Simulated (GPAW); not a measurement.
An input for GPAW 26.7.0 (TlBr (Pm-3m)):

```python
import json
import numpy as np
from gpaw.mpi import world
from gpaw.response.g0w0 import G0W0

gw = G0W0('full.gpw',
    filename='gw',
    kpts=[0, 4],
    bands=(8, 12),
    ecut=100,
    nbands=143,
    integrate_gamma='WS',
    ppa=True)
gw.calculate()
res = {mode: {k: v for k, v in r.items() if k != 'sigma_eskwn'}
       for mode, r in gw.all_results.items()}

if world.rank == 0:
    with open('result.json', 'w') as f:
        json.dump(res, f, default=lambda x: x.tolist())
```

```sh
mpirun -n 4 gpaw python run.py
```

The stored states that it reads are on a 4×4×4 mesh. It takes space group Pm-3m (No. 221, cubic). Conventional cell: a = 3.980 Å, b = 3.980 Å, c = 3.980 Å, α = 90.00°, β = 90.00°, γ = 90.00°. Nearest to Tl lie 8 Br at 3.45 Å. Nearest to Br lie 8 Tl at 3.45 Å. Farther neighbours and most contacts between anions are not listed.

Estimate wall time and host memory on 4 MPI ranks of Arm Neoverse V2, shared host.

It took 24 s; on shared hardware allow 12 s to 48 s. Peak host memory was 1.1 GiB.

The screening grows as filled bands × empty bands × pairs of k points, times the square of the screening basis for the matrix.

[Paths, hosts, dates, memory and timing lines, banners, echoed tables and standing remarks are left out of the program output.]

[Logs are printed without paths, hosts, clocks, repeated set-up lines and the standing remarks that a program may print on its own settings, such as how far it seeks lower states.]

[Runs of the session that timed out or met a known fault of the program may be left out.]

[Hosts, paths, dates, database ids (printed as entryN), source tags and the programs' standing remarks are cut or masked in the printed files.]
